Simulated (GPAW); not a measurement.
# Energy-loss spectra of TlCl at finite momentum

What would EELS show for TlCl at finite q? The cell comes from an older database entry, whose edges can differ from later determinations, mostly by under a per cent.

Program: GPAW 26.7.0. Level of theory: DFT, PBE, plane-wave PAW (GPAW data sets), scalar-relativistic, RPA, finite momentum transfer. Results are calculated unless marked as measured.

The database entry behind the starting cell differs from later determinations by our own check (0.1 to 0.3 % short, probably kX units), so it need not match the best structure at ambient conditions.

## (1) Starting point

The structure is cubic, space group Pm-3m (No. 221). Conventional cell: a = 3.834 Å, b = 3.834 Å, c = 3.834 Å, α = 90.00°, β = 90.00°, γ = 90.00°. Nearest to Tl lie 8 Cl at 3.32 Å. Nearest to Cl lie 8 Tl at 3.32 Å. Farther neighbours and most contacts between anions are not listed.

As a file:

```cif
data_structure
_symmetry_space_group_name_H-M 'P 1'
_symmetry_Int_Tables_number 1
_cell_length_a 3.8340
_cell_length_b 3.8340
_cell_length_c 3.8340
_cell_angle_alpha 90.000
_cell_angle_beta 90.000
_cell_angle_gamma 90.000
_cell_volume 56.36
loop_
_atom_site_label
_atom_site_type_symbol
_atom_site_fract_x
_atom_site_fract_y
_atom_site_fract_z
_atom_site_occupancy
Tl1 Tl 0.00000 0.00000 0.00000 1
Cl2 Cl 0.50000 0.50000 0.50000 1
```

## (2) Ground state

The self-consistent density comes first; it also tells whether there is a gap, which decides the occupations and the need for a Drude term.

This step: DFT, PBE, plane-wave PAW (GPAW data sets), scalar-relativistic, ground state (GPAW 26.7.0).

gs.py

```python
from ase import Atoms
from ase.dft.bandgap import bandgap
from gpaw import GPAW, PW, FermiDirac

atoms = Atoms(['Tl', 'Cl'],
              cell=[[3.834000000000, 0.000000000000, 0.000000000000],
                    [0.000000000000, 3.834000000000, 0.000000000000],
                    [0.000000000000, 0.000000000000, 3.834000000000]],
              scaled_positions=[[0.000000000000, 0.000000000000, 0.000000000000],
                                [0.500000000000, 0.500000000000, 0.500000000000]],
              pbc=[True, True, True])
atoms.calc = GPAW(mode=PW(500), xc='PBE', kpts={'size': (6, 6, 6), 'gamma': True},
                  occupations=FermiDirac(0.05), maxiter=150, txt='gs.txt')
print('energy (eV)', atoms.get_potential_energy())
print('Fermi level (eV)', atoms.calc.get_fermi_level())
print('valence electrons', atoms.calc.get_number_of_electrons())
print('gap (eV)', bandgap(atoms.calc, output=None)[0])
print('direct gap (eV)', bandgap(atoms.calc, direct=True, output=None)[0])
atoms.calc.write('gs.gpw')
```

Run with:

```console
$ OMP_NUM_THREADS=1 python gs.py
```

Numbers of over 12 decimals in the logs are rounded to 6 here.

What it wrote:

```text
__  _  _
 | _ |_)|_||  |
 |__||  | ||/\| - 26.7.0

Versions:
  Python: 3.12.14
  ASE:    3.29.0
  Numpy:  2.5.5
  Scipy:  1.18.1
  Libxc:  7.0.0

Input parameters:
  mode=PW(ecut=500.0),
  kpts=MonkhorstPack(size=(6, 6, 6), gamma=True),
  maxiter=150,
  occupations=Occupations(name='fermi-dirac', width=0.05, fixmagmom=False),
  xc=XC(name='PBE')

Diagonalizing LCAO Hamiltonian
Converting LCAO to pw mode
   .--------.
[...]
|          2 |        -6.652 |     2.000 |
|          3 |        -6.410 |     2.000 |
[...]
|         11 |        11.051 |     0.000 |
|         12 |        11.051 |     0.000 |

Gap: 2.026 eV
Transition (v -> c):
  (s=0, k=10, n=9, [0.50, 0.00, 0.00]) -> (s=0, k=10, n=10, [0.50, 0.00, 0.00])
No difference between direct/indirect transitions

--- standard output ---
energy (eV) -6.217389
Fermi level (eV) 4.281038
valence electrons 20.0
gap (eV) 2.025673
direct gap (eV) 2.025673
[key lines of the parts left out:]
Converged in 8 steps
Free energy:      -6.217389
dipole moment: (-15.885757, -15.885757, -15.885757)  # |e|*Ang
```

Wall time 4.7 s (1 thread of Arm Neoverse V2, shared host); peak memory 0.14 GiB.

Read-outs, printed or worked out from the files:

```
energy                 : -6.217 eV
Fermi energy           : 4.281 eV
gap on the k-mesh      : 2.026 eV
direct gap on the mesh : 2.026 eV
electrons              : 20
```

There is a gap, 2.03 eV on this mesh (points off the mesh can give less).

## (3) Bands for the response

The response needs many more empty bands than the density does.

This step: DFT, PBE, plane-wave PAW (GPAW data sets), scalar-relativistic, bands at fixed density (GPAW 26.7.0).

nscf.py

```python
from ase.dft.bandgap import bandgap
from gpaw import GPAW, FermiDirac

calc = GPAW('gs.gpw').fixed_density(kpts={'size': (9, 9, 9), 'gamma': True}, nbands=45, convergence={'bands': 39},
                                    occupations=FermiDirac(0.001), txt='nscf.txt')
print('gap (eV)', bandgap(calc, output=None)[0])
print('direct gap (eV)', bandgap(calc, direct=True, output=None)[0])
print('top band over the Fermi level (eV)', min(calc.get_eigenvalues(kpt=k)[38] for k in range(len(calc.get_ibz_k_points()))) - calc.get_fermi_level())
calc.write('full.gpw', mode='all')
```

Run with:

```console
$ OMP_NUM_THREADS=1 python nscf.py
```

What it wrote:

```text
Diagonalizing LCAO Hamiltonian
Converting LCAO to pw mode
convergence criteria:
- Maximum integral of absolute [eigenst]ate change: 4e-08 eV^2 / valence electron
maximum number of iterations: 150

SCF iterations
|iter     |      energy | eigst |  dens |
|iter:   1||             | +3.63 |       |
|iter:   2||             | +2.27 |       |
|iter:   3||             | +1.31 |       |
[...]
|iter:  13||             | -6.66 |       |
|iter:  14||             | -7.15 |       |
|iter:  15||             | -7.59c|       |
SCF steps: 15
  __  _  _
 | _ |_)|_||  |
 |__||  | ||/\| - 26.7.0

Versions:
  Python: 3.12.14
  ASE:    3.29.0
  Numpy:  2.5.5
  Scipy:  1.18.1
  Libxc:  7.0.0

Input parameters:
  mode=PW(ecut=500.0),
  convergence={'bands': 39},
  gpts=array([20, 20, 20]),
  kpts=MonkhorstPack(size=(9, 9, 9), gamma=True),
  maxiter=150,
  nbands=45,
  occupations=Occupations(name='fermi-dirac', width=0.001, fixmagmom=False),
  parallel={},
  xc=XC(name='PBE')

--- standard output ---
gap (eV) 2.320636
direct gap (eV) 2.320636
top band over the Fermi level (eV) 30.169299
```

It took 36 s on 1 thread; peak memory 0.19 GiB.

Read-outs, printed or worked out from the files:

```
gap on the k-mesh      : 2.321 eV
direct gap on the mesh : 2.321 eV
```

## (4) Loss at finite momentum

The inverse dielectric function at finite momentum is what electrons and inelastic X-rays measure.

This step: DFT, PBE, plane-wave PAW (GPAW data sets), scalar-relativistic, RPA, finite momentum transfer (GPAW 26.7.0).

eels.py

```python
import numpy as np
from gpaw.response.df import DielectricFunction

df = DielectricFunction('full.gpw', frequencies={'type': 'nonlinear', 'domega0': 0.03, 'omega2': 8},
                        ecut=60,
                        eta=0.1,
                        nbands=39,
                        txt='df.txt')
for i, q_c in enumerate([[0.1111111111, 0.0000000000, 0.0000000000], [0.2222222222, 0.0000000000, 0.0000000000], [0.4444444444, 0.0000000000, 0.0000000000]]):
    df.get_eels_spectrum(xc='RPA', q_c=np.array(q_c), filename=f'eels_{i}.csv')
```

Run with:

```console
$ OMP_NUM_THREADS=1 python eels.py
```

What it wrote:

```text
Using integrator: PointIntegrator
NonLinearFrequencyDescriptor(from 0.000 to 50.231 eV, 466 points)
Nonperiodic BCs:  [False False False]
Using integrator: PointIntegrator
NonLinearFrequencyDescriptor(from 0.000 to 50.231 eV, 466 points)
Nonperiodic BCs:  [False False False]

Calculating chi0 body with:
    Ground state adapter containing:
    Number of spins: 1
    Number of kpoints: 729
    Number of irreducible kpoints: 35
    Number of completely occupied states: 10
    Number of partially occupied states: 10

    Linear response parametrization:
    q_c: [0.1111111111, 0.0, 0.0]
    Number of frequency points: 466
    Planewave cutoff: 60.0
    Number of bands: 39
    Number of planewaves: 69
    Broadening (eta): 0.1

Integrating chi0 body.

Symmetries of q_c:
    Direct symmetries (Uq -> q): 8
    Indirect symmetries (TUq -> q): 0
In total 8 allowed symmetries.

135 groups of equivalent kpoints. 81.481481% reduction.

Integral kind: spectral function
```

Run time: 16 s. Hardware: 1 thread; peak memory 0.32 GiB.

Read-outs, printed or worked out from the files:

| Item | Value |
| --- | --- |
| centre of weight of the strongest loss peak in the window | 17.95 eV |

The loss function −Im 1/ε(q,E) has structure finer than the step of the table below, so its rows give means over 1 eV, whole bins alone (the curve runs from 0 to 29.9 eV). Peaks (eV: height): q = 0.18 Å⁻¹ 9.4: 0.964, 11.8: 0.932, 17.7: 1.59, 25.0: 0.821; q = 0.36 Å⁻¹ 9.8: 1.03, 11.5: 0.672, 15.7: 0.856, 17.7: 1.61, 25.4: 0.805; q = 0.73 Å⁻¹ 9.8: 0.851, 18.0: 1.22, 19.4: 0.996, 23.0: 0.922.

The momentum lies along (1.00, 0.00, 0.00); shown as far as the bands summed reach, 30 eV. Loss function −Im 1/ε(q,E) against energy loss; means over each step:

```csv
energy loss (eV),q = 0.18 Å⁻¹,q = 0.36 Å⁻¹,q = 0.73 Å⁻¹
1,0.00133,0.00114,9.0e-4
2,0.00735,0.00294,0.00204
3,0.0258,0.0196,0.00442
4,0.0532,0.0419,0.0264
5,0.0855,0.0905,0.0883
6,0.188,0.195,0.165
7,0.289,0.282,0.290
8,0.359,0.322,0.297
9,0.717,0.648,0.455
10,0.566,0.695,0.655
11,0.594,0.496,0.367
12,0.726,0.560,0.365
13,0.547,0.506,0.313
14,0.620,0.583,0.484
15,0.712,0.673,0.560
16,0.721,0.729,0.578
17,0.882,0.837,0.750
18,1.34,1.34,1.09
19,0.881,0.881,0.871
20,0.744,0.736,0.757
21,0.701,0.709,0.675
22,0.703,0.704,0.815
23,0.547,0.662,0.887
24,0.506,0.567,0.732
25,0.742,0.728,0.727
26,0.753,0.732,0.695
27,0.624,0.630,0.627
28,0.515,0.547,0.634
29,0.432,0.460,0.553
```

## (5) Summary of results

| Quantity | Value |
| --- | --- |
| centre of weight of the strongest loss peak in the window (loss at finite momentum, q = 0.18 per Å) | 18.0 eV |

In words: At q = 0.18 Å⁻¹ the loss function has distinct maxima near 9.4 eV, 11.8 eV, 17.7 eV and 25.0 eV. Heights and fine structure depend on the k-mesh and the broadening typed. Spin-orbit coupling is left out although heavy atoms are present. The window ends at 30 eV, and stronger loss can lie above it. Excitons are missing, and the PBE gap sets the onset of loss too low as a rule.

[Machine, clock and banner lines and Python warnings are left out of the logs.]

[Logs are printed without paths, hosts, clocks, repeated set-up lines and the standing remarks that a program may print on its own settings, such as how far it seeks lower states.]

[Hosts, paths, dates, database ids (printed as entryN), source tags and the programs' standing remarks are cut or masked in the printed files.]
